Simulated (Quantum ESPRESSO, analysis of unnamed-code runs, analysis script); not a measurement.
## In_Al in AlN (P6_3mc): levels and formation energies (Quantum ESPRESSO)

Aim: transition levels and formation energies of In_Al in AlN (P6_3mc), from a cell of 72 host atoms with 1 Al taken out and 1 In put in.

Main program and level: Quantum ESPRESSO 7.5; Quantum ESPRESSO plane-wave DFT, PBEsol, GBRV 1.5 PBEsol potentials.

## Step 1: Set-up

The cell holds 72 atoms: 35 Al, 36 N and 1 In. Cell: a = 9.345 Å, b = 9.345 Å, c = 9.978 Å, α = 90.0°, β = 90.0°, γ = 120.0°. It derives from AlN (space group P6_3mc). Nearest the centre at fractional (0.444, 0.556, 0.500): In34 at 0.00 Å, N11 at 1.89 Å, N43 at 1.89 Å, N35 at 1.89 Å, N40 at 1.90 Å, Al9 at 3.08 Å, Al13 at 3.08 Å, Al41 at 3.08 Å.

Structure file:

```
CELL_PARAMETERS angstrom
9.34497 0.00000 0.00000
-4.67248 8.09298 0.00000
0.00000 0.00000 9.97783
ATOMIC_POSITIONS crystal
Al 0.22222 0.11111 0.24956
Al 0.11111 0.22222 0.49956
N 0.22222 0.11111 0.44044
N 0.11111 0.22222 0.19044
Al 0.22222 0.11111 0.74956
Al 0.11111 0.22222 0.99956
N 0.22222 0.11111 0.94044
N 0.11111 0.22222 0.69044
Al 0.22222 0.44444 0.24956
Al 0.11111 0.55556 0.49956
N 0.22222 0.44444 0.44044
N 0.11111 0.55556 0.19044
Al 0.22222 0.44444 0.74956
Al 0.11111 0.55556 0.99956
N 0.22222 0.44444 0.94044
N 0.11111 0.55556 0.69044
Al 0.22222 0.77778 0.24956
Al 0.11111 0.88889 0.49956
N 0.22222 0.77778 0.44044
N 0.11111 0.88889 0.19044
Al 0.22222 0.77778 0.74956
Al 0.11111 0.88889 0.99956
N 0.22222 0.77778 0.94044
N 0.11111 0.88889 0.69044
Al 0.55556 0.11111 0.24956
Al 0.44444 0.22222 0.49956
N 0.55556 0.11111 0.44044
N 0.44444 0.22222 0.19044
Al 0.55556 0.11111 0.74956
Al 0.44444 0.22222 0.99956
N 0.55556 0.11111 0.94044
N 0.44444 0.22222 0.69044
Al 0.55556 0.44444 0.24956
In 0.44444 0.55556 0.49956
N 0.55556 0.44444 0.44044
N 0.44444 0.55556 0.19044
Al 0.55556 0.44444 0.74956
Al 0.44444 0.55556 0.99956
N 0.55556 0.44444 0.94044
N 0.44444 0.55556 0.69044
Al 0.55556 0.77778 0.24956
Al 0.44444 0.88889 0.49956
N 0.55556 0.77778 0.44044
N 0.44444 0.88889 0.19044
Al 0.55556 0.77778 0.74956
Al 0.44444 0.88889 0.99956
N 0.55556 0.77778 0.94044
N 0.44444 0.88889 0.69044
Al 0.88889 0.11111 0.24956
Al 0.77778 0.22222 0.49956
N 0.88889 0.11111 0.44044
N 0.77778 0.22222 0.19044
Al 0.88889 0.11111 0.74956
Al 0.77778 0.22222 0.99956
N 0.88889 0.11111 0.94044
N 0.77778 0.22222 0.69044
Al 0.88889 0.44444 0.24956
Al 0.77778 0.55556 0.49956
N 0.88889 0.44444 0.44044
N 0.77778 0.55556 0.19044
Al 0.88889 0.44444 0.74956
Al 0.77778 0.55556 0.99956
N 0.88889 0.44444 0.94044
N 0.77778 0.55556 0.69044
Al 0.88889 0.77778 0.24956
Al 0.77778 0.88889 0.49956
N 0.88889 0.77778 0.44044
N 0.77778 0.88889 0.19044
Al 0.88889 0.77778 0.74956
Al 0.77778 0.88889 0.99956
N 0.88889 0.77778 0.94044
N 0.77778 0.88889 0.69044
```

Screening for the image-charge correction: ε∞ = (4.51, 4.51, 4.73) along x, y and z, ε0 = (8.19, 8.19, 9.69) along x, y and z, from a response run on this crystal (DFPT, PBEsol, ph.x of Quantum ESPRESSO) at that run's own cell.

The cell's shortest repeat is 9.3 Å.

## Step 2: Quantum ESPRESSO: the charge states

Each charge needs its own total energy at its own relaxed structure. These runs start from structures relaxed at a lower cutoff in the same cell. A uniform background keeps charged cells neutral.

Method: Quantum ESPRESSO plane-wave DFT, PBEsol, GBRV 1.5 PBEsol potentials. One state in full; the table below says how the others differ.

The input, pw.in:

```
&CONTROL
  calculation = 'relax'
  prefix = 'pwscf'
  outdir = './tmp'
  pseudo_dir = './pseudo'
  tprnfor = .true.
  disk_io = 'low'
  nstep = 70
  forc_conv_thr = 0.00097
  etot_conv_thr = 0.0001
/
&SYSTEM
  ibrav = 0
  nat = 72
  ntyp = 3
  ecutwfc = 40
  ecutrho = 324
  nbnd = 154
  occupations = 'fixed'
  nspin = 2
  starting_magnetization(1) = 0.1667
  starting_magnetization(2) = 0.1
  starting_magnetization(3) = 0.0385
  tot_magnetization = 1
  tot_charge = -1
  nosym = .true.
/
&ELECTRONS
  conv_thr = 7d-08
  electron_maxstep = 100
  mixing_beta = 0.3
/
&IONS
  ion_dynamics = 'bfgs'
/
ATOMIC_SPECIES
Al    26.9815 al_pbesol_v1.uspp.F.UPF
N     14.0070 n_pbesol_v1.2.uspp.F.UPF
In   114.8180 in_pbesol_v1.4.uspp.F.UPF
CELL_PARAMETERS angstrom
   9.3449669907   -0.0000000009    0.0000000000
  -4.6724836458    8.0929788935    0.0000000000
   0.0000000000    0.0000000000    9.9778323650
ATOMIC_POSITIONS crystal
Al     0.2218355359    0.1103810168    0.2499091010
Al     0.1095534395    0.2214153528    0.4992810020
[... 7 atom lines left out ...]
Al     0.1108115548    0.5544877233    0.4993228426
N      0.1950780660    0.4297625258    0.4262188071
[... 14 atom lines left out ...]
Al     0.4451715591    0.2221658672    0.4992364286
[... 7 atom lines left out ...]
In     0.4420089375    0.5574458403    0.5059719935
N      0.5656368828    0.4338607148    0.4292522724
N      0.4445165649    0.5552375086    0.1861444840
[... 3 atom lines left out ...]
N      0.4451459380    0.5547744755    0.7336114139
[... 1 atom line left out ...]
Al     0.4453554791    0.8889233277    0.4994960471
N      0.5700506331    0.8044382527    0.4264395088
[... 14 atom lines left out ...]
Al     0.7773460189    0.5543931855    0.4990971072
[... 7 atom lines left out ...]
Al     0.7785375234    0.8903210322    0.4992508749
[... 5 atom lines left out ...]
N      0.7774037862    0.8887935688    0.6911586384
K_POINTS crystal
1
0.25 0.25 0.25 1.0
```

The input, pp_potential.in:

```
&INPUTPP
  prefix = 'pwscf'
  outdir = './tmp'
  filplot = 'potential.dat'
  plot_num = 11
/
&PLOT
  nfile = 1
  filepp(1) = 'potential.dat'
  iflag = 3
  output_format = 6
  fileout = 'potential.cube'
/
```

On the command line:

```sh
OMP_NUM_THREADS=1 mpirun -n 4 pw.x -in pw.in > pw.out
OMP_NUM_THREADS=1 mpirun -n 4 pp.x -in pp_potential.in > pp_potential.out
```

The log of the run:

```text
[shortened: banners, details of potentials and solvers, and blank lines are left out]
     Message from routine setup:
     the system is metallic, specify occupations
     one sub-group per band group will be used
     scalapack distributed-memory algorithm (size of sub-group:  2*  2 procs)
     bravais-lattice index     =            0
     lattice parameter (alat)  =      17.6594  a.u.
     unit-cell volume          =    5092.3587 (a.u.)^3
     number of atoms/cell      =           72
     number of atomic types    =            3
     number of electrons       =       299.00 (up: 150.00, down: 149.00)
     number of Kohn-Sham states=          154
     kinetic-energy cutoff     =      40.0000  Ry
     charge density cutoff     =     324.0000  Ry
     scf convergence threshold =      7.0E-08
     mixing beta               =       0.3000
     number of iterations used =            8  plain     mixing
     energy convergence thresh.=      1.0E-04
     force convergence thresh. =      9.7E-04
     Exchange-correlation= SLA  PW   PSX  PSC
                           (   1   4  10   8   0   0   0)
     nstep                     =           70
     crystal axes: (cart. coord. in units of alat)
               a(1) = (   1.000000  -0.000000   0.000000 )
               a(2) = (  -0.500000   0.866025   0.000000 )
               a(3) = (   0.000000   0.000000   1.067723 )
     PseudoPot. # 1 for Al read from file:
     al_pbesol_v1.uspp.F.UPF
     Pseudo is Ultrasoft + core correction, Zval =  3.0
[...]
PseudoPot. # 2 for N  read from file:
     n_pbesol_v1.2.uspp.F.UPF
     Pseudo is Ultrasoft + core correction, Zval =  5.0
[...]
energy             old  =   -1096.4468696922 Ry
     energy             new  =   -1096.4468840740 Ry
     CASE: energy            _new < energy            _old
     new trust radius        =       0.0094427036 bohr
[...]
ATOMIC_POSITIONS (crystal)
Al               0.2218377296        0.1103381338        0.2500860389
[...]
Self-consistent Calculation
     iteration #  1     ecut=    40.00 Ry     beta= 0.30
     total energy              =   -1096.44689311 Ry
     estimated scf accuracy    <       0.00002735 Ry
     total magnetization       =     1.00 Bohr mag/cell
[...]
iteration #  8     ecut=    40.00 Ry     beta= 0.30
[...]
k = 0.2500 0.4330 0.2341 ( 21770 PWs)   bands (ev):
    -7.7387  -7.4263  -7.3905  -7.2698  -7.0020  -6.9403  -6.6070  -6.5581
[...]
k = 0.2500 0.4330 0.2341 ( 21770 PWs)   bands (ev):
    -7.7260  -7.4189  -7.3676  -7.2551  -6.9934  -6.9071  -6.5841  -6.5383
[...]
highest occupied, lowest unoccupied level (ev):    11.3974   11.7841
!    total energy              =   -1096.44689532 Ry
     estimated scf accuracy    <          4.0E-10 Ry
[...]
total magnetization       =     1.00 Bohr mag/cell
     absolute magnetization    =     1.07 Bohr mag/cell
     convergence has been achieved in   8 iterations
     Forces acting on atoms (cartesian axes, Ry/au):
     atom    1 type  1   force =    -0.00003257   -0.00009918   -0.00003257
[...]
Total force =     0.002274     Total SCF correction =     0.000033
[...]
bfgs converged in  19 scf cycles and  18 bfgs steps
[...]
End of BFGS Geometry Optimization
     Final energy             =   -1096.4468953161 Ry
[...]
ATOMIC_POSITIONS (crystal)
Al               0.2218377296        0.1103381338        0.2500860389
[...]
JOB DONE.
```

Run time: 36 min. Hardware: 4 MPI ranks of Arm Neoverse V1, shared host; peak memory 2.4 GiB; 2.4 h of CPU time.

The runs, on 4 MPI ranks of Arm Neoverse V1, shared host:

```
charge  moment held (μB)                k-points  occupations    outcome  force calls  largest force component (eV/Å)     time
     0           no spin  one point at (¼, ¼, ¼)        fixed  converged            2                           0.022  2.1 min
    −1                 1  one point at (¼, ¼, ¼)        fixed  converged           19                           0.022   36 min
    +1                 1  one point at (¼, ¼, ¼)        fixed  converged            2                           0.018  4.1 min
```

## Step 3: Corrections and levels

A charged cell interacts with its periodic copies and the background. The energy of a point charge, screened by the host's static dielectric constant, removes the leading part. The potential at far atoms (Gaussian weight of 0.7 Å), less the host's and less the model's, gives a shift, which enters times the charge.

The host is the defect-free supercell at the same k-points; band edges come from the unit cell, dense mesh. Chemical potentials: Al (fcc), In (body-centred tetragonal) and N (N2 molecule), in the same program.

Quantum ESPRESSO, by state, in eV:

```
charge  moment (μB)  energy over the host, electrons at the valence top  point-charge term  shift at far sites  its spread  correction
     0            0                                            -1717.89              0.000               0.183       0.030       0.000
    −1            1                                            -1713.06              0.261               0.221       0.045       0.040
    +1            1                                            -1717.92              0.261               0.103       0.040       0.364
```

Potentials at atomic sites for charge −1, some of the atoms:

```
atom  distance from the model charge, at the starting site (Å)  potential less the host's (eV)  point-charge model (eV)
 N35                                                     2.022                           0.262                    0.305
Al10                                                     3.107                           0.301                    0.052
Al66                                                     3.135                           0.226                    0.049
Al41                                                     3.165                           0.320                    0.057
  N8                                                     3.650                           0.154                   -0.009
 N48                                                     3.656                           0.173                   -0.010
Al17                                                     4.379                           0.174                   -0.064
 N44                                                     4.419                           0.151                   -0.066
 N51                                                     4.793                           0.135                   -0.046
Al25                                                     5.352                           0.197                   -0.085
Al29                                                     5.372                           0.093                   -0.086
  N7                                                     5.675                           0.107                   -0.111
Al70                                                     5.889                           0.113                   -0.104
 N20                                                     6.213                           0.139                   -0.110
Al22                                                     7.345                           0.075                   -0.130
```

Levels between the charges obtained, the lowest state of each, in eV from the valence top:

```
 level  corrected  uncorrected
(+1/0)     -0.325        0.039
(0/−1)      4.867        4.827
```

Limit set by the element alone; other compounds of these elements are not counted. Chemical potentials from the elements' reference states: Al 0.00 eV, N -2.98 eV, In 0.00 eV. Formation energies (Al-rich), with the Fermi level at the valence top and at the conduction bottom (gap 4.08 eV):

```
charge  at valence top (eV)  at conduction bottom (eV)  correction included (eV)
    +1                 3.82                       7.89                      0.36
     0                 3.49                       3.49                      0.00
    −1                 8.36                       4.28                      0.04
```

| Fermi level (eV) | lowest formation energy (eV) |
| --- | --- |
| 0.00 | 3.49 |
| 0.37 | 3.49 |
| 0.74 | 3.49 |
| 1.11 | 3.49 |
| 1.48 | 3.49 |
| 1.85 | 3.49 |
| 2.22 | 3.49 |
| 2.59 | 3.49 |
| 2.96 | 3.49 |
| 3.33 | 3.49 |
| 3.71 | 3.49 |
| 4.08 | 3.49 |

Limit set by the element alone; other compounds of these elements are not counted. Chemical potentials from the elements' reference states: N 0.00 eV, Al -2.98 eV, In 0.00 eV. Formation energy by charge state (N-rich; gap 4.08 eV):

```
charge  at valence top (eV)  at conduction bottom (eV)  correction included (eV)
    +1                 0.83                       4.91                      0.36
     0                 0.51                       0.51                      0.00
    −1                 5.38                       1.30                      0.04
```

(Fermi level (eV), lowest formation energy (eV)): (0.00, 0.51), (0.37, 0.51), (0.74, 0.51), (1.11, 0.51), (1.48, 0.51), (1.85, 0.51), (2.22, 0.51), (2.59, 0.51), (2.96, 0.51), (3.33, 0.51), (3.71, 0.51), (4.08, 0.51)

## Step 4: What came out

```json
{
 "gap of the host": "4.08 eV",
 "formation energy at charge 0, Fermi level at the valence top, the exchanged atoms from their elements": "3.49 eV"
}
```

In words: With Quantum ESPRESSO, In_Al has no stable level inside the gap between charges −1 and +1 (the lowest state changes at (+1/0) -0.32 and (0/−1) 4.87 eV), in a gap of 4.08 eV. The largest correction, 0.364 eV at charge +1, is 0.261 eV from the point charge and 0.103 eV from the shift. Of the steps between neighbouring charges, (+1/0) (-0.32 eV) and (0/−1) (4.87 eV) lie outside the gap. Where such a step puts a carrier into a host band, it costs more at these k-points than at the band edge (no band-filling term is applied), and its value means little; where the carrier stays bound, the too small gap or a large relaxation puts the step outside. At charge +1 the farther half of the atoms holds 40 % of the site moments, so the unpaired carrier is spread over the cell. At this k-point the host supercell misses the unit cell's energy on a dense mesh by 0.016 eV an atom, so the levels may move on a mesh. At charge +1 the lowest empty level stands within 0.1 eV of the host's valence top or under it, so that hole isn't clearly bound. The foreign element is taken from its own standard phase; compounds that it forms with the host's elements would lower its chemical potential, for oxides and fluorides by several eV, and raise these energies as much. Where the chemical potentials rest on the N2 molecule, as in the limit rich in that element, it is taken at 0 K, with no correction of the binding and no zero-point energy. What this leaves open: one k-point off the zone centre stands for the whole zone; PBEsol makes the gap too small and tends to spread out bound carriers; spin–orbit coupling, which can matter with heavy atoms, is left out.

[Logs are printed without paths, hosts, clocks, repeated set-up lines and the standing remarks that a program may print on its own settings, such as how far it seeks lower states.]

[Hosts, paths, dates, database ids (printed as entryN), source tags and the programs' standing remarks are cut or masked in the printed files.]

[Where a table of states has a column of steps, it counts the stored structures, which are thinned; the runs took as many ionic steps or more.]

[For some hosts the program warned that the k-mesh of the response run may be too coarse for force constants and the static dielectric constant; such warnings are not shown here.]
